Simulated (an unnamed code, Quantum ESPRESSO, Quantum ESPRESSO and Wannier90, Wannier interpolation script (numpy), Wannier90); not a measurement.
# Spin Hall response of HfPd

Wanted: a Wannier model of HfPd with spin–orbit coupling and its spin Hall conductivity.

Program: Quantum ESPRESSO and Wannier90. Level of theory: PBE, plane waves, spinors with spin–orbit coupling; Wannier interpolation. Results are calculated unless marked as measured.

In doubt: a PseudoDojo file used here is known to give poor structures and forces, which bears on pressures, cells, forces and phonons.

## Step 1: Starting point

Symmetry: Pm-3m, No. 221, cubic system. The conventional cell has a = 3.306 Å, b = 3.306 Å, c = 3.306 Å, α = 90.00°, β = 90.00°, γ = 90.00°. Nearest to Hf lie 8 Pd at 2.86 Å. Pd has 8 Hf at 2.86 Å nearest. Farther neighbours are not listed.

The cell is taken from the Materials Project. The cell comes from a database of computed structures and need not be a phase that has been made.

## Step 2: Self-consistent run

A spin Hall current needs spin–orbit coupling here, so the states are spinors from the start. The run fixes the density and the energy scale for the windows of the Wannier step.

The input, scf.in:

```
&control
  calculation = 'scf', prefix = 'w', outdir = './tmp', pseudo_dir = './pseudo'
/
&system
  ibrav = 0, nat = 2, ntyp = 2
  ecutwfc = 70
  occupations = 'smearing', smearing = 'fd', degauss = 0.003675
  nbnd = 55
  noncolin = .true., lspinorb = .true.
/
&electrons
  conv_thr = 1e-09, mixing_beta = 0.4, mixing_mode = 'plain', electron_maxstep = 100
/
CELL_PARAMETERS angstrom
 3.30558441 0.00000000 0.00000000
 0.00000000 3.30558441 0.00000000
 0.00000000 0.00000000 3.30558441
ATOMIC_SPECIES
 Hf 1.0 Hf.upf
 Pd 1.0 Pd.upf
ATOMIC_POSITIONS crystal
 Hf 0.00000000 0.00000000 0.00000000
 Pd 0.50000000 0.50000000 0.50000000
K_POINTS automatic
 6 6 6 0 0 0
```

Launch:

```bash
OMP_NUM_THREADS=1 mpirun -n 2 pw.x -nk 2 -in scf.in > scf.out
```

The program printed:

```text
[excerpt: banner, timings and solver notes left out]
Program PWSCF v.7.5 starts
     bravais-lattice index     =            0
     lattice parameter (alat)  =       6.2466  a.u.
     unit-cell volume          =     243.7482 (a.u.)^3
     number of atoms/cell      =            2
     number of atomic types    =            2
     number of electrons       =        30.00
     number of Kohn-Sham states=           55
     kinetic-energy cutoff     =      70.0000  Ry
     charge density cutoff     =     280.0000  Ry
     scf convergence threshold =      1.0E-09
     mixing beta               =       0.4000
     number of iterations used =            8  plain     mixing
     Exchange-correlation= PBE
                           (   1   4   3   4   0   0   0)
     Non magnetic calculation with spin-orbit
     celldm(1)=   6.246649  celldm(2)=   0.000000  celldm(3)=   0.000000
     celldm(4)=   0.000000  celldm(5)=   0.000000  celldm(6)=   0.000000
     crystal axes: (cart. coord. in units of alat)
               a(1) = (   1.000000   0.000000   0.000000 )
               a(2) = (   0.000000   1.000000   0.000000 )
               a(3) = (   0.000000   0.000000   1.000000 )
     reciprocal axes: (cart. coord. in units 2 pi/alat)
               b(1) = (  1.000000  0.000000  0.000000 )
               b(2) = (  0.000000  1.000000  0.000000 )
               b(3) = (  0.000000  0.000000  1.000000 )
     PseudoPot. # 1 for Hf read from file:
     ./pseudo/Hf.upf
     Pseudo is Norm-conserving + core correction, Zval = 12.0
     Generated using ONCVPSP code by D. R. Hamann
     PseudoPot. # 2 for Pd read from file:
     ./pseudo/Pd.upf
     Pseudo is Norm-conserving + core correction, Zval = 18.0
     Generated using ONCVPSP code by D. R. Hamann
     atomic species   valence    mass     pseudopotential
     Hf               12.00     1.00000     Hf( 1.00)
     Pd               18.00     1.00000     Pd( 1.00)
     48 Sym. Ops., with inversion, found
   Cartesian axes
     site n.     atom                  positions (alat units)
         1        Hf     tau(   1) = (   0.0000000   0.0000000   0.0000000  )
         2        Pd     tau(   2) = (   0.5000000   0.5000000   0.5000000  )
     number of k points=    20  Fermi-Dirac smearing, width (Ry)=  0.0037
                       cart. coord. in units 2pi/alat
        k(    1) = (   0.0000000   0.0000000   0.0000000), wk =   0.0046296
        k(    2) = (   0.0000000   0.0000000   0.1666667), wk =   0.0277778
[... cut ...]
   -31.6802 -31.6802 -18.8255 -18.8255 -11.1899 -11.1899 -11.1275 -11.1275
    13.1388  13.1388  13.5713  13.5713  13.6611  13.6611  14.3868  14.3868
    14.5958  14.5958  16.2049  16.2049  16.2735  16.2735  17.3607  17.3607
    20.8947  20.8947  21.8335  21.8335  23.7689  23.7689  24.2175  24.2175
    25.0978  25.0978  27.8108  27.8108  28.5094  28.5094  30.0934  30.0934
    31.4959  31.4959  32.3810  32.3810  38.3391  38.3391  38.9618
          k = 0.3333-0.5000-0.5000 (  2400 PWs)   bands (ev):
   -67.3096 -67.3096 -44.4485 -44.4485 -36.1499 -36.1499 -31.6880 -31.6880
   -31.6821 -31.6821 -18.8369 -18.8369 -11.2128 -11.2128 -11.1514 -11.1514
    13.2775  13.2775  13.5790  13.5790  13.5963  13.5963  14.2347  14.2347
    15.6155  15.6155  16.2003  16.2003  16.2570  16.2570  16.5338  16.5338
    21.4070  21.4070  23.3349  23.3349  23.9389  23.9389  24.2624  24.2624
    24.9496  24.9496  25.2765  25.2765  29.3341  29.3341  30.5776  30.5776
    30.5829  30.5829  30.6558  30.6558  40.0597  40.0597  40.1109
          k =-0.5000-0.5000-0.5000 (  2440 PWs)   bands (ev):
   -67.3096 -67.3096 -44.4456 -44.4456 -36.1514 -36.1514 -31.6871 -31.6871
   -31.6871 -31.6871 -18.8491 -18.8491 -11.2071 -11.2071 -11.2071 -11.2071
    13.5476  13.5476  13.6493  13.6493  13.6493  13.6493  15.6318  15.6318
    15.6318  15.6318  15.6867  15.6867  15.7531  15.7531  15.7531  15.7531
    22.7139  22.7139  23.3992  23.3992  23.3992  23.3992  24.7197  24.7197
    25.9474  25.9474  25.9474  25.9474  25.9513  25.9513  30.2986  30.2986
    30.2986  30.2986  30.4099  30.4099  43.0229  43.0229  43.0232
     the Fermi energy is    17.8967 ev
!    total energy              =    -384.11568971 Ry
     estimated scf accuracy    <          2.1E-10 Ry
     smearing contrib. (-TS)   =      -0.00198418 Ry
     internal energy E=F+TS    =    -384.11370553 Ry
     The total energy is F=E-TS. E is the sum of the following terms:
     one-electron contribution =    -121.24618314 Ry
     hartree contribution      =      76.11600091 Ry
     xc contribution           =     -70.95317593 Ry
     ewald contribution        =    -268.03034737 Ry
     convergence has been achieved in  12 iterations
     XML data file, charge density, pseudopotentials, collected wavefunctions
     Called by init_run:
     Called by electrons:
     Called by c_bands:
     Called by *egterg:
     Called by h_psi:
                                        0.00s GPU  (     454 calls)
     General routines
     Parallel routines
=------------------------------------------------------------------------------=
   JOB DONE.
=------------------------------------------------------------------------------=
=------------------------------------------------------------------------------=
   JOB DONE.
=------------------------------------------------------------------------------=
```

The job ended after 45 s (2 MPI ranks of Arm Neoverse V2, shared host; 89 s of CPU time).

This step gave:

| Property | Result |
| --- | --- |
| Fermi energy | 17.90 eV |

The run, held to time reversal, converged; its Fermi energy lies at 17.90 eV on this program's zero.

## Step 3: States along a path

A path that lies mostly off the mesh serves as the test of the interpolation.

The input, bands.in:

```
&control
  calculation = 'bands', prefix = 'w', outdir = './tmp', pseudo_dir = './pseudo', verbosity = 'low'
/
&system
  ibrav = 0, nat = 2, ntyp = 2
  ecutwfc = 70
  occupations = 'smearing', smearing = 'fd', degauss = 0.003675
  nbnd = 55
  noncolin = .true., lspinorb = .true.
/
&electrons
  conv_thr = 1e-09, mixing_beta = 0.4, mixing_mode = 'plain', electron_maxstep = 100, diago_full_acc = .true.
/
CELL_PARAMETERS angstrom
 3.30558441 0.00000000 0.00000000
 0.00000000 3.30558441 0.00000000
 0.00000000 0.00000000 3.30558441
ATOMIC_SPECIES
 Hf 1.0 Hf.upf
 Pd 1.0 Pd.upf
ATOMIC_POSITIONS crystal
 Hf 0.00000000 0.00000000 0.00000000
 Pd 0.50000000 0.50000000 0.50000000
K_POINTS crystal_b
6
 0.00000000 0.00000000 0.00000000 10
 0.00000000 0.50000000 0.00000000 10
 0.50000000 0.50000000 0.00000000 10
 0.00000000 0.00000000 0.00000000 10
 0.50000000 0.50000000 0.50000000 10
 0.00000000 0.50000000 0.00000000 10
```

Launch:

```bash
OMP_NUM_THREADS=1 mpirun -n 2 pw.x -nk 2 -in bands.in > bands.out
```

The program printed:

```text
[excerpt: banner, timings and solver notes left out]
[banner, memory and clock lines left out]
     bravais-lattice index     =            0
     lattice parameter (alat)  =       6.2466  a.u.
     unit-cell volume          =     243.7482 (a.u.)^3
     number of atoms/cell      =            2
     number of atomic types    =            2
     number of electrons       =        30.00
     number of Kohn-Sham states=           55
     kinetic-energy cutoff     =      70.0000  Ry
     charge density cutoff     =     280.0000  Ry
     Exchange-correlation= PBE
[...]
-67.3118 -67.3118 -44.4693 -44.4693 -36.1393 -36.1393 -31.6799 -31.6799
   -31.6590 -31.6590 -18.7645 -18.7645 -11.1589 -11.1589 -10.8920 -10.8920
    13.2059  13.2059  13.3141  13.3141  13.5304  13.5304  14.2377  14.2377
    14.5025  14.5025  14.9641  14.9641  16.8675  16.8675  16.9604  16.9604
    18.8420  18.8420  19.1117  19.1117  21.6285  21.6285  23.3173  23.3173
    30.7650  30.7650  30.7725  30.7725  32.1256  32.1256  32.2884  32.2884
    32.8657  32.8657  34.4345  34.4345  35.0801  35.0801  38.9385
     XML data file, pseudopotentials, collected wavefunctions
                                        0.00s GPU  (    1098 calls)
                                        0.00s GPU  (    1098 calls)
```

Wall time 74 s (2 MPI ranks).

## Step 4: Non-self-consistent run

This interface needs every point of a uniform mesh, without symmetry, and many empty states for the outer window.

The input, nscf.in:

```
&control
  calculation = 'nscf', prefix = 'w', outdir = './tmp', pseudo_dir = './pseudo', verbosity = 'low'
/
&system
  ibrav = 0, nat = 2, ntyp = 2
  ecutwfc = 70
  occupations = 'smearing', smearing = 'fd', degauss = 0.003675
  nbnd = 90
  noncolin = .true., lspinorb = .true.
  nosym = .true., noinv = .true.
/
&electrons
  conv_thr = 1e-09, mixing_beta = 0.4, mixing_mode = 'plain', electron_maxstep = 100, diago_full_acc = .true.
/
CELL_PARAMETERS angstrom
 3.30558441 0.00000000 0.00000000
 0.00000000 3.30558441 0.00000000
 0.00000000 0.00000000 3.30558441
ATOMIC_SPECIES
 Hf 1.0 Hf.upf
 Pd 1.0 Pd.upf
ATOMIC_POSITIONS crystal
 Hf 0.00000000 0.00000000 0.00000000
 Pd 0.50000000 0.50000000 0.50000000
K_POINTS crystal
64
 0.0000000000 0.0000000000 0.0000000000 0.01562500
 0.0000000000 0.0000000000 0.2500000000 0.01562500
 0.0000000000 0.0000000000 0.5000000000 0.01562500
 ... (the rest of the uniform mesh)
```

Launch:

```bash
OMP_NUM_THREADS=1 mpirun -n 2 pw.x -nk 2 -in nscf.in > nscf.out
```

The program printed:

```text
[excerpt: banner, timings and solver notes left out]
[banner, memory and clock lines left out]
     bravais-lattice index     =            0
     lattice parameter (alat)  =       6.2466  a.u.
     unit-cell volume          =     243.7482 (a.u.)^3
     number of atoms/cell      =            2
     number of atomic types    =            2
     number of electrons       =        30.00
     number of Kohn-Sham states=           90
     kinetic-energy cutoff     =      70.0000  Ry
     charge density cutoff     =     280.0000  Ry
[...]
37.3673  37.3673  43.7241  43.7241  44.0064  44.0064  44.0696  44.0696
    44.4801  44.4801  44.6431  44.6431  44.7541  44.7541  46.2649  46.2649
    50.2210  50.2210  50.2753  50.2753  53.7916  53.7916  53.8929  53.8929
    54.9760  54.9760  57.3395  57.3395  57.9952  57.9952  58.1232  58.1232
    58.2770  58.2770
     the Fermi energy is    18.0936 ev
     (compare with:    17.8967 eV, computed in scf)
     XML data file, pseudopotentials, collected wavefunctions
                                        0.00s GPU  (    1324 calls)
                                        0.00s GPU  (    1324 calls)
```

The job ended after 3.1 min (2 MPI ranks).

## Step 5: Overlaps, projections and spin matrices

Overlaps between neighbouring points give spreads and the position operator; the spin matrices serve the spin current.

The input, pw2wan.in:

```
&inputpp
  outdir = './tmp', prefix = 'w', seedname = 'w'
  write_mmn = .true., write_amn = .true., write_spn = .true., spn_formatted = .true.
/
```

Launch:

```bash
OMP_NUM_THREADS=1 mpirun -n 2 pw2wannier90.x -in pw2wan.in > pw2wannier90.out
```

The program printed:

```text
[excerpt: banner, timings and solver notes left out]
[banner, memory and clock lines left out]
     Reading nscf_save data
     ./tmp/w.save/
     IMPORTANT: XC functional enforced from input :
     Exchange-correlation= PBE
                           (   1   4   3   4   0   0   0)
     Any further DFT definition will be discarded
     Please, verify this is what you really want
     Reading collected, re-writing distributed wavefunctions
      Spin CASE ( non-collinear )
  Wannier mode is: standalone
  -----------------
  *** Reading nnkp
  -----------------
[...]
0.000000    0.000000    0.000000  1  1  1    1.000000
[... cut ...]
  *** Compute  A projections
  Number of local k points =       64
  AMN calculated
  ---------------
  *** Compute  M
  ---------------
  Number of local k points =       64
  MMN calculated
  ------------------
  *** Compute  Spin
  ------------------
  Number of local k points =       64
  SPIN calculated
  *** Orbital terms are not computed
  *** SHC terms are not computed
  ----------------
  *** Write bands
  ----------------
  *** Plot info is not printed
  *** Parity info is not printed
  ------------
  *** Stop pp
  ------------
     Internal routines:
     Internal routines:
```

The job ended after 35 s (2 MPI ranks; 70 s of CPU time).

## Step 6: A changed input

This run tests a mistake that is easy to make.

The input, w.win:

```
num_wann = 34
num_bands = 74
exclude_bands = 1-16
dis_win_max = 56.3
dis_froz_max = 20.9
dis_num_iter = 200
dis_conv_tol = 1e-7
dis_mix_ratio = 0.8
num_iter = 200
conv_tol = 1e-6
conv_window = 4
num_print_cycles = 50
guiding_centres = true
spinors = true
spn_formatted = true
write_u_matrices = true
begin projections
f=0.000000,0.000000,0.000000:s;p;d
f=0.500000,0.500000,0.500000:s;p;d
end projections
begin unit_cell_cart
ang
 3.30558441 0.00000000 0.00000000
 0.00000000 3.30558441 0.00000000
 0.00000000 0.00000000 3.30558441
end unit_cell_cart
begin atoms_frac
Hf 0.00000000 0.00000000 0.00000000
Pd 0.50000000 0.50000000 0.50000000
end atoms_frac
mp_grid = 4 4 4
begin kpoints
 0.0000000000 0.0000000000 0.0000000000
 0.0000000000 0.0000000000 0.2500000000
 0.0000000000 0.0000000000 0.5000000000
 ... (the rest of the uniform mesh)
end kpoints
```

Launch:

```bash
OMP_NUM_THREADS=1 wannier90.x w > wannier90_bad.out
```

The program printed:

```text
[excerpt: banners, tables of k-points and intermediate centres left out]
                                    SYSTEM
                                    ------
                              Lattice Vectors (Ang)
                    a_1     3.305584   0.000000   0.000000
                    a_2     0.000000   3.305584   0.000000
                    a_3     0.000000   0.000000   3.305584
                   Unit Cell Volume:      36.11975  (Ang^3)
                        Reciprocal-Space Vectors (Ang^-1)
                    b_1     1.900779   0.000000   0.000000
                    b_2     0.000000   1.900779   0.000000
                    b_3     0.000000   0.000000   1.900779
 *----------------------------------------------------------------------------*
 |   Site       Fractional Coordinate          Cartesian Coordinate (Ang)     |
 +----------------------------------------------------------------------------+
 | hf   1   0.00000   0.00000   0.00000   |    0.00000   0.00000   0.00000    |
 | pd   1   0.50000   0.50000   0.50000   |    1.65279   1.65279   1.65279    |
 *----------------------------------------------------------------------------*
                                ------------
                                K-POINT GRID
[... cut ...]
 *----------------------------------------------------------------------------*
 *------------------------------- DISENTANGLE --------------------------------*
 |  Using band disentanglement                :                 T             |
 |  Total number of iterations                :               200             |
 |  Mixing ratio                              :             0.800             |
 |  Convergence tolerence                     :         1.000E-07             |
 |  Convergence window                        :                 3             |
 *----------------------------------------------------------------------------*
 *---------------------------------- K-MESH ----------------------------------*
 +----------------------------------------------------------------------------+
 |                    Distance to Nearest-Neighbour Shells                    |
 |                    ------------------------------------                    |
 |          Shell             Distance (Ang^-1)          Multiplicity         |
 |          -----             -----------------          ------------         |
 +----------------------------------------------------------------------------+
 | The b-vectors are chosen automatically                                     |
 | The following shells are used:                       1                     |
 +----------------------------------------------------------------------------+
 |                        Shell   # Nearest-Neighbours                        |
 |                        -----   --------------------                        |
 |                          1               6                                 |
 +----------------------------------------------------------------------------+
 | Completeness relation is fully satisfied [Eq. (B1), PRB 56, 12847 (1997)]  |
 +----------------------------------------------------------------------------+
 |                  b_k Vectors (Ang^-1) and Weights (Ang^2)                  |
 |                  ----------------------------------------                  |
 |            No.         b_k(x)      b_k(y)      b_k(z)        w_b           |
 |            ---        --------------------------------     --------        |
 +----------------------------------------------------------------------------+
 |                           b_k Directions (Ang^-1)                          |
 |                           -----------------------                          |
 |            No.           x           y           z                         |
 |            ---        --------------------------------                     |
 +----------------------------------------------------------------------------+
 Starting a new Wannier90 calculation ...
 Reading overlaps from w.mmn
 Reading projections from w.amn
 Exiting.......
 w.amn has too many projections to be used without selecting a subset
 (rank: 0)
```

Hardware: 1 MPI rank.

The program refused the input before any cycle.

The program's message: “w.amn has too many projections to be used without selecting a subset”

The fault put into the input: num_wann against the projections.

The number of functions must equal the number of projections that were written, unless a subset of them is selected.

(Continued in part 2 of 3.)

[Logs and program files are shortened in this print: banners, set-up blocks, solver, clock and traceback lines can be left out without a mark of their own.]

[Logs are printed without paths, hosts, clocks, repeated set-up lines and the standing remarks that a program may print on its own settings, such as how far it seeks lower states.]

[Hosts, paths, dates, database ids (printed as entryN), source tags and the programs' standing remarks are cut or masked in the printed files.]

[Where a cell is said to come from a database of computed structures, the database is the Materials Project.]

[Lattice constants of own cells that a recipe calls measured were typed without a cited source.]
